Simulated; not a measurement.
# ScF3 (Pm-3m):H_i (+1), local modes and isotope shifts

Which modes are local to H_i in ScF3 (Pm-3m), and how do they shift with mass?

Program: an electronic-structure code. Level of theory: plane-wave PAW DFT, LDA; finite-displacement force constants among the atoms nearest to a defect, the others at rest. Results are calculated unless marked as measured.

### Step 1. The structure

The cell holds 33 atoms: 8 Sc, 24 F and 1 H. Cell: a = 7.946 Å, b = 7.946 Å, c = 7.946 Å, α = 90.0°, β = 90.0°, γ = 90.0°. It derives from ScF3 (space group Pm-3m). Nearest the centre at fractional (0.500, 0.500, 0.125): F19 at 0.96 Å, Sc25 at 1.19 Å, H33 at 1.40 Å, F12 at 1.92 Å, F30 at 2.13 Å, F14 at 2.13 Å, F4 at 2.49 Å, F23 at 3.00 Å. The cell carries charge +1.

The cell's shortest repeat is 7.9 Å. The defect is built on the structure that the defect-free cell relaxes to from random displacements, which lies below the symmetric one at these k-points.

### Step 2. Vibrational modes, charge +1

Forces under small displacements give the force constants. A mode that lives on the defect needs only the atoms around it, at up to six displacements each.

The 5 atoms nearest to the defect's light atom are displaced in turn, the others stay at rest.

phon.qp1/input.yaml reads:

```yaml
crystal:
  lattice:
    - [5.61880952, 3.24402122, 4.58774465]
    - [-5.61880952, 3.24402122, 4.58774465]
    - [0.0, -6.48804235, 4.58774471]
  atoms:
    - { symbol: Sc, position: [-0.00143422344, -0.01798921787, -0.00513333006] }
    - { symbol: F, position: [0.2537144434, -0.02009633722, 0.50304202044] }
    - { symbol: F, position: [0.0170988827, 0.48493626458, 0.25103733014] }
    - { symbol: F, position: [0.48589645128, 0.23564793939, -0.04401123467] }
    - { symbol: Sc, position: [0.00116679802, -0.00638162958, 0.49522884743] }
    - { symbol: F, position: [0.252390159, -0.05390886867, 0.99262552983] }
    - { symbol: F, position: [0.02845320128, 0.47400626227, 0.75301378901] }
    - { symbol: F, position: [0.50119476017, 0.25892718951, 0.50047212823] }
    - { symbol: Sc, position: [-0.00104223913, 0.48312475684, 0.00053421106] }
    - { symbol: F, position: [0.25503215824, 0.50001060809, 0.51572110841] }
    - { symbol: F, position: [0.02303795695, 0.99841946606, 0.2432650988] }
    - { symbol: F, position: [0.50408062027, 0.73670250158, 0.08138275482] }
    - { symbol: Sc, position: [0.00114142585, 0.49287306926, 0.50204439915] }
    - { symbol: F, position: [0.25552105997, 0.49790488637, 1.01657712821] }
    - { symbol: F, position: [0.01977058326, 1.00628182111, 0.74620162578] }
    - { symbol: F, position: [0.50446672717, 0.75360474332, 0.4379994092] }
    - { symbol: Sc, position: [0.49704319711, -0.01093722228, -0.00593193685] }
    - { symbol: F, position: [0.74879739023, -0.01666752338, 0.50512733324] }
    - { symbol: F, position: [0.50705968221, 0.51050881429, 0.24487580629] }
    - { symbol: F, position: [0.9724565084, 0.2335983113, -0.00258440006] }
    - { symbol: Sc, position: [0.50109926708, 0.00481075312, 0.49077328594] }
    - { symbol: F, position: [0.7438684872, -0.0376041285, 0.99469505606] }
    - { symbol: F, position: [0.49433607632, 0.56575181279, 0.75274133902] }
    - { symbol: F, position: [0.97819146169, 0.24331770288, 0.48329999009] }
    - { symbol: Sc, position: [0.49754360205, 0.47435711333, -0.02298843747] }
    - { symbol: F, position: [0.7487518573, 0.49814802671, 0.53766104589] }
    - { symbol: F, position: [0.49947687751, 1.0451636841, 0.23855003155] }
    - { symbol: F, position: [0.97551835568, 0.73114710573, -0.01335576804] }
    - { symbol: Sc, position: [0.50246339235, 0.50920297788, 0.50577789458] }
    - { symbol: F, position: [0.74140830834, 0.48873428125, 1.00878733417] }
    - { symbol: F, position: [0.50099747471, 0.97810655923, 0.74386425922] }
    - { symbol: F, position: [0.98325549262, 0.74153894858, 0.48550536916] }
    - { symbol: H, position: [0.50666911593, 0.66123955712, 0.19551058688] }
  host:
    repeats: [1, 1, 1]
    atoms:
      - { symbol: Sc, position: [-0.00044821, 0.00075206, 0.00011457] }
      - { symbol: F, position: [0.25007983, 0.00931709, 0.52247287] }
      # ... 30 more atoms of the perfect host
total_charge: 1
basis:
  ecutwfc: 420
  xc_grid: 2
hamiltonian:
  xc: lda
kpoints:
  mp_grid: { grid: [1, 1, 1] }
scf:
  occupations: { method: fermi_dirac, width: 0.01 }
  max_iter: 80
output: {}
checkpoint:
  read: "../qp1.relax_smeared.run"
  write: "../phon.qp1.run"
  compress: false
  write_wavefunctions: false
  write_every: 100000
phonons:
  supercell: [1, 1, 1]
  displaced_sites: [11, 15, 18, 24, 32]
```

The run is started by

```bash
> dft run input.yaml --threads 4 --pin off --max-ram 7536MiB --backend cpu --events-out ev --progress --plain --runs-dir out
```

Numbers of over 12 decimals in the logs are rounded to 6 here.

The log of the run:

```text
[... repeated set-up lines and file paths are left out, and long positions are rounded to six places ...]
Engine: dft, x86_64-unknown-linux-gnu
Pseudopotentials: kind: paw
Pseudopotential: Sc, paw, valence charge 11, recommended cutoff 420 eV (normal), Sc.paw
Pseudopotential: F, paw, valence charge 7, recommended cutoff 420 eV (normal), F.paw
Pseudopotential: H, paw, valence charge 1, recommended cutoff 420 eV (normal), H.paw
Functional definition: SPW92
  exchange = slater_x
  correlation = pw_c
Crystal: 33 atoms, lattice volume = 501.740 Å³
Basis set: ecut = 420 eV, 9795 PW (Γ), exchange–correlation on 108×108×108 points (8 copies of the dense FFT grid, shifted against one another)
Bands: 161, of which v1, the nominal top of the filled ones, is band 128 counted from 1 (127 counted from 0)
Symmetry: 1 space group operations
k-points: 1
Non-local potential: Sc, projectors of the file, l = 0: 3, l = 1: 2, l = 2: 3, l = 3: 1
Non-local potential: F, projectors of the file, l = 0: 2, l = 1: 2, l = 2: 1
Non-local potential: H, projectors of the file, l = 0: 2, l = 1: 1
PAW form: soft (Blöchl's): semilocal exchange-correlation on the pseudo side does not see the compensation charge
PAW frozen core: Sc, regenerated for the run's functional, and the local potential with it (the file was generated under x = pbe(κ = 0.804, μ = 0.219515), c = pbe(β = 0.066725))
PAW frozen core: F, regenerated for the run's functional, and the local potential with it (the file was generated under x = pbe(κ = 0.804, μ = 0.219515), c = pbe(β = 0.066725))
PAW one-centre angular grid: Sc, 590 points (default); XC on 64 Gauss nodes
PAW one-centre angular grid: F, 110 points (default); XC on 64 Gauss nodes
PAW one-centre angular grid: H, 110 points (default); XC on 64 Gauss nodes
Initial density: read from a saved state, or passed on in memory by an earlier SCF of this step, an earlier step, the calling program or the single point that the run made first
Stability of the state it starts from, as read at its close in the unpolarized treatment: not read negative (Ritz values of 1 − χ₀K, real part plus size of imaginary part, from 1.0 to 1.4, by its mixing steps under no symmetry)
Initial wavefunctions: those read from a saved state, or passed on in memory by an earlier step or the calling program
Functional: x = slater, c = lda
iter 1 solved again at ethr=1.46e-11 eV; its pass at ethr=3.10e-3 eV (dr2=3.73e-8 eV) is discarded
SCF iter   1: F=—  HF=-35839.538628 eV  |F-HF|=—  |Δ(HF+E_count)|=         —  Δρ=3.21e-6  dr2=3.76e-8  ethr=1.46e-11  ⟨swp⟩=3.0  Hψ=457  notcnv=0
preconditioner: auto → Resta (q_TF=auto, 2.439 Å⁻¹)  ε∞=3.3  [insulator: Δε(μ)=5.893 eV  Ē_g=17.031 eV  σ=0.010 eV  W_gap=1.00  n_scr=122 (ndim 8)  ℏωp=25.7 eV  f_vac=0.278  D(μ)=0.00/eV (n_scr^D=0)  ε∞_Penn≈3.3]
SCF iter   2: F=—  HF=-35839.538628 eV  |F-HF|=—  |Δ(HF+E_count)|=   2.13e-9  Δρ=1.09e-6  dr2=7.71e-9  ethr=1.46e-11  ⟨swp⟩=2.0  Hψ=255  notcnv=0
SCF iter   3: F=—  HF=-35839.538628 eV  |F-HF|=—  |Δ(HF+E_count)|=   2.02e-9  Δρ=5.96e-7  dr2=3.43e-9  ethr=3.01e-12  ⟨swp⟩=2.0  Hψ=235  notcnv=0
SCF iter   4: F=—  HF=-35839.538628 eV  |F-HF|=—  |Δ(HF+E_count)|=   2.26e-9  Δρ=4.12e-7  dr2=5.02e-10  ethr=1.34e-12  ⟨swp⟩=2.0  Hψ=241  notcnv=0
SCF iter   5: F=-35839.538628 eV  HF=-35839.538628 eV  |F-HF|=2.91e-11  |Δ(HF+E_count)|=  1.09e-10  Δρ=1.04e-7  dr2=2.11e-11  ethr=1.00e-12  ⟨swp⟩=4.0  Hψ=619  notcnv=0
SCF 1 converged in 5 iterations: F = -35839.538628 eV  dr2 = 2.11e-11
[...]
SCF 2 converged in 10 iterations: F = -35839.538554 eV  dr2 = 1.02e-12
[...]
SCF 3 converged in 4 iterations: F = -35839.538574 eV  dr2 = 3.26e-12
[...]
SCF 4 converged in 10 iterations: F = -35839.538561 eV  dr2 = 1.19e-12
[...]
SCF 5 converged in 4 iterations: F = -35839.538573 eV  dr2 = 4.91e-12
[...]
SCF 6 converged in 10 iterations: F = -35839.538583 eV  dr2 = 1.12e-12
[...]
SCF 7 converged in 4 iterations: F = -35839.538544 eV  dr2 = 4.46e-12
[...]
SCF 8 converged in 9 iterations: F = -35839.538604 eV  dr2 = 2.57e-12
[...]
SCF 9 converged in 4 iterations: F = -35839.538590 eV  dr2 = 4.21e-12
[...]
SCF 10 converged in 9 iterations: F = -35839.538570 eV  dr2 = 4.85e-12
[...]
SCF 11 converged in 4 iterations: F = -35839.538567 eV  dr2 = 4.72e-12
[...]
SCF 12 converged in 9 iterations: F = -35839.538610 eV  dr2 = 9.32e-13
[...]
SCF 13 converged in 4 iterations: F = -35839.538616 eV  dr2 = 2.70e-12
[...]
SCF 14 converged in 9 iterations: F = -35839.538607 eV  dr2 = 1.29e-12
[...]
SCF 27 converged in 4 iterations: F = -35839.538603 eV  dr2 = 3.45e-12
[...]
SCF 28 converged in 9 iterations: F = -35839.538579 eV  dr2 = 3.69e-12
[...]
SCF 29 converged in 4 iterations: F = -35839.538593 eV  dr2 = 3.26e-12
[...]
SCF 30 converged in 9 iterations: F = -35839.538605 eV  dr2 = 2.08e-12
[...]
SCF 31 converged in 4 iterations: F = -35839.538607 eV  dr2 = 3.12e-12
SCF converged after 5 iterations
Free energy (F): -35839.538628 eV
Harris-Foulkes:  -35839.538628 eV  (|F-HF|=2.91e-11)
Internal energy: -35839.538628 eV  (E = F + TS)
E sigma→0 (E₀):  -35839.538628 eV
Fermi energy:    2.980771 eV
--- Per-component energies (eV) ---
  E_band       = -3119.991813
  E_kinetic    = 7021.408004
  E_local      = -26451.632024  (includes V_loc(G=0)·N_el)
  E_nonlocal   = 2458.500129
  E_hartree    = 9914.925809
  E_xc         = -2702.364859
  E_vxc        = -3458.872774  (∫ρ·V_xc dr)
  E_paw        = -11764.577083  (= ΣΔE_a)
  E_vpaw       = -2519.294827  (= ΣTr[D̂ρ^β])
  E_aug_tail   = 0.047901  (compensation charges beyond the density's cutoff)
  E_ewald      = -14321.003929
  E_core_change = 5.157423  (= ΣΔE_core)
  E_smearing   = -0.000000  (= −TS)
  E_closure    = -0.000000  (closes the sum)
  E_deformation_potential = 10.993910  (in the stress; not in F)
  Σ components = -35839.538628   (vs F -35839.538628, Δ=0.00e0)
--- Forces (eV/Å), atoms counted from 1 ---
  atom   1  Sc     0.00046970    -0.00035703    -0.00027430
  atom   2  F     -0.00005149    -0.00056793     0.00009370
  [... 1 atom left out ...]
  atom   4  F      0.00034818    -0.00008739    -0.00059830
  [... 7 atoms left out ...]
  atom  12  F      0.00282746     0.00066009    -0.00120392
  [... 1 atom left out ...]
  atom  14  F     -0.00023330     0.00055115    -0.00163782
  [... 1 atom left out ...]
  atom  16  F      0.00174782    -0.00024935    -0.00087980
  [... 2 atoms left out ...]
  atom  19  F      0.00213292    -0.00272475    -0.00035354
  [... 3 atoms left out ...]
  atom  23  F      0.00109296     0.00013617     0.00034353
  [... 1 atom left out ...]
  atom  25  Sc    -0.00386194    -0.00237819     0.00786052
  [... 3 atoms left out ...]
  atom  29  Sc    -0.00049993     0.00146591    -0.00040456
  atom  30  F      0.00081258     0.00024287     0.00023563
  [... 2 atoms left out ...]
  atom  33  H     -0.00239439     0.00262901    -0.00365769
  max |Σ_I F_I| component: 1.37e-6 eV/Å
--- Band table (eV) ---
  k-point 0: bands = ["-46.2404", "-45.8968", "-45.8924", "-45.6207", [... 153 left out ...] "8.0311", "8.1665", "8.2046", "8.4275"]
--- Phonons: 30 displaced members + reference (amplitude 0.0025 Å, Σ member SCF iterations 198) ---
  symmetry images taken by strict's conditions (phonons.symmetry_images: auto; settled by no image being taken that strict refuses)
  force constants formed among 5 of 33 sites (F 11, F 15, F 18, Sc 24, H 32); the other 28 at rest. The modes move the named sites alone.
  the frequencies, the zero-point energy and the sums are of the block with the acoustic sum rule laid on its rows. Row sums over every site: 1.4e-4 eV/Å² at the most
  transpose residual: 2.2e-4 eV/Å²
  largest component of a force at the reference: 7.9e-3 eV/Å on a named site, 2.4e-3 eV/Å on a site at rest
  frequencies among the named sites at Γ of the cell (cm⁻¹): 134.78 142.14 159.10 165.89 211.37 248.09 321.11 330.21 351.49 384.64 465.97 607.34 937.20 1055.69 1866.93
  unstable modes among the named sites: 0
  frequencies as built, with no sum rule (cm⁻¹): 134.78 142.14 159.10 165.90 211.38 248.09 321.11 330.21 351.49 384.64 465.97 607.34 937.20 1055.69 1866.93
  zero-point energy: 0.457624 eV/cell   skipped modes (ω ≤ 0): 0
  not written: the harmonic force-constant file, the file of eigenvectors (these modes' are written with the force constants), the density of states and the dispersion, which are of every site
```

The job ended after 21 s (4 threads of Intel Xeon 6975P-C (Granite Rapids), shared host; peak memory 0.62 GiB).

Reading the cycles: dr2 is the Hartree energy of the density residual (eV), the measure of convergence; HF is the Harris–Foulkes estimate of the energy, which meets the free energy F at convergence.

Frequencies (cm⁻¹): 135, 142, 159, 166, 211, 248, 321, 330, 351, 385, 466, 607, 937, 1056, 1867.

The highest modes, neighbours within 0.3 cm⁻¹ together, with the atoms that hold the largest share of the mass-weighted motion:

```tsv
mode (cm⁻¹)	modes	mostly on	share
1867	1	H33	0.95
1056	1	H33	0.95
937	1	H33	0.96
607	1	2 F atoms	0.95
466	1	F16	0.79
385	1	3 F atoms	0.62
351	1	Sc25	0.98
330	1	Sc25	0.63
321	1	Sc25	0.68
248	1	3 F atoms	0.79
211	1	2 F atoms	0.94
166	1	F16	0.86
```

Displacements in the mode at 1867 cm⁻¹, the longest set to 1:

```tsv
atom	x	y	z
H33	0.16	-0.87	0.47
F12	-0.02	0.04	-0.01
```

The same force constants with one atom's mass changed (harmonic; one of equivalent atoms and modes; a selection: the three modes with most weight on each atom were tried, and rows pass where the shift fits the atom's share). 0.113 u is the muon, whose zero-point motion makes the harmonic value poor.

```tsv
atom	mass (u)	new mass (u)	mode (cm⁻¹)	with the new mass (cm⁻¹)	old over new
H33	1.008	0.113	1867	5455	0.342
H33	1.008	0.113	1056	3083	0.342
H33	1.008	0.113	937	2743	0.342
H33	1.008	2.014	1867	1354	1.379
H33	1.008	2.014	1056	770	1.372
H33	1.008	2.014	937	677	1.384
H33	1.008	3.016	1867	1136	1.644
H33	1.008	3.016	1056	660	1.601
H33	1.008	3.016	937	565	1.659
```

### Step 3. What came out

| Quantity | Value |
| --- | --- |
| atoms displaced | 5 |
| highest modes | 1867, 1056, 937, 607 cm⁻¹ |
| highest mode lies on | H33, share 0.95 |

**Reading.** The highest mode among the displaced atoms lies at 1867 cm⁻¹, with a share of 0.95 on H33. More than 3 % above the host's highest zone-centre mode (690 cm⁻¹, from a linear-response run of the host's unit cell, which may be at another functional or a lower cutoff, so it is good to some per cent) lie 1867 cm⁻¹ (H33), 1056 cm⁻¹ (H33), 937 cm⁻¹ (H33). A mode above the host's spectrum can't spread into the crystal, and holding atoms can only lower the highest mode, so that one is local unless the host has higher modes off the zone centre. In the relaxed cell the nearest neighbours of H33 are F12 at 1.09 Å, F19 at 1.26 Å and F16 at 2.06 Å. Deuterium moves the 1867 cm⁻¹ mode to 1354 cm⁻¹, a ratio of 1.379 against √2 = 1.414 for a hydrogen on a fixed wall. These values are harmonic: anharmonicity lowers a free stretch of hydrogen by some per cent, and for hydrogen in a short hydrogen bond or a bridge it is much larger. Limits: harmonic modes at zero temperature, the far atoms held, one cell of 33 atoms sampled at the zone centre, and LDA's own bond lengths, which move frequencies by a few per cent.

[Logs are printed without paths, hosts, clocks, repeated set-up lines and the standing remarks that a program may print on its own settings, such as how far it seeks lower states.]

[Hosts, paths, dates, database ids (printed as entryN), source tags and the programs' standing remarks are cut or masked in the printed files.]

[For some hosts the program warned that the k-mesh of the response run may be too coarse for force constants and the static dielectric constant; such warnings are not shown here.]
